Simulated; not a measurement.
# The self-interstitial O_i (4-fold void) in La2O3 (P-3m1) at charge 0, part 2 of 2

One charge state (0) of a self-interstitial in La2O3 (P-3m1), run in a cell of 40 host atoms with 1 O put in.

Plane-wave PAW DFT, PBEsol; relaxation and single points of a defect supercell.

So far. Step 2 (Relaxation, PBEsol): Among the atoms that came to bonding distance: O24–O41 1.46 Å (from 2.16).

### 3. Single point

Level of this step: plane-wave PAW DFT, PBEsol; single point of a neutral defect supercell on the structure relaxed with PBEsol.

The relaxed structure is kept and the sampling changed to a 2×2×2 shifted mesh. This run also reports how far each state near the gap is spread.

The sampling is now a 2×2×2 shifted mesh.

Contents of q0.point/input.yaml:

```yaml
crystal:
  checkpoint: "../q0.relax_smeared.run"
  host: checkpoint
basis:
  ecutwfc: 420
  xc_grid: 2
hamiltonian:
  xc: pbesol
kpoints:
  mp_grid: { grid: [2, 2, 2], shift: [0.5, 0.5, 0.5] }
scf:
  occupations: { method: fermi_dirac, width: 0.01 }
  max_iter: 60
output:
  forces: true
  eigenvalues: true
  charged_corrections:
    epsilon: [4.91, 4.91, 4.84]
    static_epsilon: [26.37, 26.37, 27.13]
    defect_position: [0.485695, 0.014305, 0.32249]
  eigenstates: { localisation: true }
  populations: true
  band_densities: [{ bands: [v1, v1] }, { bands: [c1, c1] }]
  write_density: true
  write_potential: true
  volumetric_format: npy
  elf: true
checkpoint:
  read: "../q0.relax_smeared.run"
  write: "../q0.point.run"
  compress: false
  write_wavefunctions: false
  write_every: 100000
```

Run with:

```console
$ dft run input.yaml --threads 4 --pin off --max-ram 6594MiB --backend cpu --events-out ev --progress --plain --runs-dir out
```

Numbers of over 12 decimals in the logs are rounded to 6 here.

What it wrote:

```text
[...]
crystal.checkpoint: the structure is that of <dir>, a `relax` run, at its step 12: its result, under pbesol at a charge of 0 e; 41 atoms read, 0 with a starting moment; crystal.structure_sha256 for this input is
La: projections on atomic orbitals take those of the free atom [Kr 4d10] 4f0 5s2 5p6 5d1 6s2, of charge +0.00 (hamiltonian.pseudopotentials.projection_atoms); the dataset's partial waves leave at most 1.9e-5 of an orbital's norm unspanned inside its sphere
[...]
Crystal: 41 atoms, lattice volume = 638.538 Å³
Basis set: ecut = 420 eV, 12383 PW (Γ), exchange–correlation on 108×108×162 points (8 copies of the dense FFT grid, shifted against one another)
Bands: 204, of which v1, the nominal top of the filled ones, is band 163 counted from 1 (162 counted from 0)
Symmetry: 1 space group operations
[...]
k-points: 4 of 8 (time reversal used)
[...]
Stability of the state it starts from, as read at its close in the unpolarized treatment: not read negative (Ritz values of 1 − χ₀K, real part plus size of imaginary part, from 1.0 to 1.3, by its mixing steps under no symmetry)
[...]
iter 1 solved again at ethr=3.02e-5 eV; its pass at ethr=3.10e-3 eV (dr2=9.85e-2 eV) is discarded
[...]
SCF iter  10: F=-112675.075252 eV  HF=-112675.075252 eV  |F-HF|=2.53e-9  |Δ(HF+E_count)|=   5.08e-9  Δρ=8.23e-7  dr2=4.37e-9  ethr=3.07e-11  ⟨swp⟩=9.0  Hψ=5050  notcnv=0
SCF 1 converged in 10 iterations: F = -112675.075252 eV  dr2 = 4.37e-9
[...]
SCF converged after 10 iterations
Free energy (F): -112675.075252 eV
[...]
Internal energy: -112675.075252 eV  (E = F + TS)
E sigma→0 (E₀):  -112675.075252 eV
Fermi energy:    12.002653 eV
[...]
--- Forces (eV/Å), atoms counted from 1 ---
  atom   1  La    -0.00378622    -0.06545302     0.04383634
  atom   2  La     0.00451902     0.00396271    -0.01187070
  atom   3  O      0.02596722    -0.00819668    -0.11566625
  [... 7 atoms left out ...]
  atom  11  La    -0.00212423    -0.04833423     0.01379116
  [... 1 atom left out ...]
  atom  13  O      0.00121467     0.04341944    -0.19640519
  atom  14  O      0.01998747    -0.02699243     0.19496468
  [... 6 atoms left out ...]
  atom  21  La    -0.00006067    -0.06580327     0.04638102
  [... 2 atoms left out ...]
  atom  24  O      0.00138652     0.03395486     0.12104249
  [... 5 atoms left out ...]
  atom  30  O      0.00194076     0.02101481     0.05262630
  [... 3 atoms left out ...]
  atom  34  O     -0.01303929    -0.03348720     0.19750753
  [... 6 atoms left out ...]
  atom  41  O      0.00125437    -0.00666374    -0.06597330
  max |Σ_I F_I| component: 1.21e-5 eV/Å
--- Band table (eV) ---
[...]
[... further k-points left out ...]
--- Löwdin populations: 41 sites ---
  site symbol       q [e]
     0     La     10.1923
     1     La     10.2080
     2      O      6.4760
  [... 7 atoms left out ...]
    10     La     10.1417
  [... 1 atom left out ...]
    12      O      6.4719
    13      O      6.4544
  [... 6 atoms left out ...]
    20     La     10.1921
  [... 2 atoms left out ...]
    23      O      6.2230
  [... 5 atoms left out ...]
    29      O      6.6312
  [... 3 atoms left out ...]
    33      O      6.4543
  [... 6 atoms left out ...]
    40      O      6.1907
  spilling = 0.002346 (of n_electrons = 326.000000)
--- Band densities, each state counted as filled ---
  window                                       electrons  max residual (eV)  cut levels
  bands: [v1, v1]                               2.000000             1.2e-9           0
  bands: [c1, c1]                               2.000000             3.3e-4           0
```

Wall time 75 s (4 threads of Arm Neoverse V1, shared host); peak memory 2.7 GiB; 4.7 min of CPU time.

Under PBEsol at a 2×2×2 shifted mesh the largest force component on this structure is 0.23 eV/Å, so it isn't at rest in these settings.

States next to the filling edge at the first k-point, on the run's own zero (eigenstates.tsv). The participation number counts the atoms that a state is spread over, of 41; bands count from 0.

```
spin  band  energy (eV)  occupation  participation  largest share on  share
both   157        9.848        2.00           16.8               O35   0.13
both   158        9.880        2.00           21.9               O30   0.09
both   159        9.891        2.00           18.0               O19   0.09
both   160        9.902        2.00           24.0               O15   0.08
both   161       10.051        2.00           13.2                O3   0.15
both   162       10.144        2.00           13.1               O41   0.16
both   163       13.930        0.00           16.4               O41   0.16
both   164       13.992        0.00           26.6               O41   0.10
both   165       14.098        0.00           29.1               O24   0.07
both   166       14.243        0.00           30.6              La17   0.06
both   167       14.285        0.00           33.2              La32   0.05
```

Under PBEsol at the first k-point of a 2×2×2 shifted mesh, the highest filled state is spread over 13 of 41 atoms, and the lowest empty one, 3.79 eV above it, is spread over 16 of 41 atoms.

Löwdin populations of the atoms near the centre, and their excess over far atoms of the same element, which can also hold differences between inequivalent host sites (the log counts sites from 0):

```
atom  distance from the centre (Å)  electrons  excess
 O41                          0.76      6.191  -0.333
 O24                          2.05      6.223  -0.301
 O14                          2.24      6.454  -0.070
 La1                          2.27     10.192   0.019
 O30                          2.34      6.631   0.107
La11                          2.36     10.142  -0.032
 O34                          2.52      6.454  -0.070
La21                          2.55     10.192   0.018
```

Smooth density of the highest filled band in the ab plane at fractional z = 0.322, through the centre, with atoms of O within 0.45 Å of it.

Ten steps, logarithmic in the rise over the least value, from '_' (0.00 Å⁻³) to '@' (0.39 Å⁻³), each cell a mean:
```
__________________..::::..__________________
______....::..______________..::..__________
____::--==--..____________::====::..________
__::==++++--____________..--++++==..________
..--==--::..____________..::--==::__________
........____________________....______..____
____________________________________________
____________________________________________
____________________________________________
____________________________________________
____________________________________________
________......______________________________
______::----..______________........________
____..==++==..____________::--==--..________
____--++==::____________..==****--..________
__..--==::______________..==**==..__________
__..::..__________________::::______________
______________________..::--::..____________
__________....____..--**%%##==::______..____
__________....____::++%%@@##==::____....____
________________..--**%%%%++::______________
________________..--==++==::________________
```
Columns run along a (7.8 Å), rows up along b (7.8 Å). Atoms in or near the plane, at fractional coordinates: O at (0.17, 0.34), O at (0.15, 0.83), O at (0.66, 0.32), O at (0.67, 0.83), O at (0.55, 0.11).

Smooth density of the lowest empty band in the ab plane at fractional z = 0.322, through the centre, with atoms of O within 0.45 Å of it.

Ten steps, logarithmic in the rise over the least value, from '0' (0.00 Å⁻³) to '9' (0.57 Å⁻³), each cell a mean:
```
2110000012332100000122
1101210023321001100122
1013310123310022200122
0133320123200243200222
0122210122001223101221
1111111000111011100100
0000011111100001222221
0000011111100001233321
0000000000000001111210
0000000000000011111000
0000000000001123332100
0000000000011234432100
0000110000011245531000
0001210000000157410000
0012200000001476200000
0011100000015897300000
0000000000014774000000
0000001100014530000000
1111110000158741000011
2222200000256520000122
2222100000132000000122
2221000001333100000122
```
Columns run along a (7.8 Å), rows up along b (7.8 Å). Atoms in or near the plane, at fractional coordinates: O at (0.17, 0.34), O at (0.15, 0.83), O at (0.66, 0.32), O at (0.67, 0.83), O at (0.55, 0.11).

ELF in the ab plane at fractional z = 0.322, through the centre, with atoms of O within 0.45 Å of it. It is the smooth field of the valence electrons, not physical close to the nuclei.

Ten even steps from '_' (0.02) to '@' (0.86), each cell a mean:
```
____::--==++--..__..----..__::==++==--..____
__--**%%@@@@##::__________==##@@@@%%**::____
..**@@%%##@@##::__..____--%%%%##%%@@++..____
::%%%%==##@@==::==++--..**@@**++@@**::::::..
--%%%%##%%++::**%%%%++::##@@##%%##--==****::
--%%@@@@++::**@@@@%%++::##@@@@##--++%%@@%%--
::**##==::**@@@@@@%%==..++##++::==%%@@@@##--
..----..==%%@@@@@@%%::..----..--%%@@@@@@##::
______..++%%@@%%%%==________..++%%@@@@%%==__
______..--++++++--..________..++######==..__
________..::::..______________..::::..______
____::++**##**==::__________....::....______
__--##@@@@@@@@**::______..++######**--______
..++@@##**@@%%==..______++@@@@%%@@%%--______
..##@@++**@@++::::--..::%%@@**##@@**..::--::
::##@@%%%%**::++####::::%%##++%%##::==####==
::**@@%%++::**@@@@##::::**##**++..==%%@@%%++
..==**--::**@@@@@@**..::++**==::::##@@@@%%++
........++@@@@@@%%==--######**::++@@@@@@%%==
______--##@@@@%%**--%%@@@@@@**--##@@@@@@##::
______::**##**==::==@@@@@@%%--::++####++::__
______..::::::....==%%%%##==__..::::::..____
```
Columns run along a (7.8 Å), rows up along b (7.8 Å). Atoms in or near the plane, at fractional coordinates: O at (0.17, 0.34), O at (0.15, 0.83), O at (0.66, 0.32), O at (0.67, 0.83), O at (0.55, 0.11).

From the caveats of place-levels on the PBEsol run of this state at a 2×2×2 shifted mesh, each cut to its opening words:

- charge 0: the far atoms show a dipole or second moment of the defect's charge, for which the correction takes or leaves out 0.936 eV: further moments aren't read, and [...]
- charge 0: its sublattices stand up to 0.0180 Å off the host's, which by the two runs' forces adds about -0.02 eV to its energy against the host's, and moves the band [...]
- charge 0: its displacements don't fall off away from the defect: farther atoms stand 0.056 Å off the host's places

### 4. What came out

* charge: 0
* total moment: none, the run has no spin polarisation
* energy gained in the first finished relaxation of this state as set up: 2.58 eV, from the start as set up
* largest displacement from the places given at the start: 0.76 Å
* neighbours of O41: O 1.46, La 2.37, La 2.37, La 2.53, O 2.57, O 2.57 Å
* highest filled state at the first k-point: spread over 13 of 41 atoms
* lowest empty state at the first k-point: 3.79 eV above it, spread over 16 of 41 atoms

In words: At charge 0 the cell relaxes by 2.58 eV from its start (a figure that depends in part on that start) in its first finished relaxation; after the last one (PBEsol) atoms stand up to 0.76 Å from the places given at the start; at the first k-point the highest filled state is spread over 13 of 41 atoms and the lowest empty one lies 3.79 eV above it. place-levels (PBEsol) holds charge 0 at 0 μB (lowest) and 2 μB (0.81 eV over the lowest), and puts (+1/0) at 0.01 eV and (0/−1) at 1.27 eV (no change of the lowest state) above the valence top, with a gap of 3.76 eV. The energy fell by 2.585 eV from the randomly displaced start; against the sites as typed, O41 ends farthest off, by 0.76 Å. O41 ends 0.76 Å from where it was put, so the defect's name tells the start alone. Fixed occupations did not converge here, and a width of 0.01 eV did. Limits: the images are only 7.8 Å apart; PBEsol makes the gap too small and tends to spread out bound carriers; spin–orbit coupling, which can matter with heavy atoms, is left out; force components of up to 0.23 eV/Å remain in a run at the final settings.

[Logs are printed without paths, hosts, clocks, repeated set-up lines and the standing remarks that a program may print on its own settings, such as how far it seeks lower states.]

[Hosts, paths, dates, database ids (printed as entryN), source tags and the programs' standing remarks are cut or masked in the printed files.]

[A defect's name tells the site on which it was built; relaxed atoms can leave that site.]

[For some hosts the program warned that the k-mesh of the response run may be too coarse for force constants and the static dielectric constant; such warnings are not shown here.]
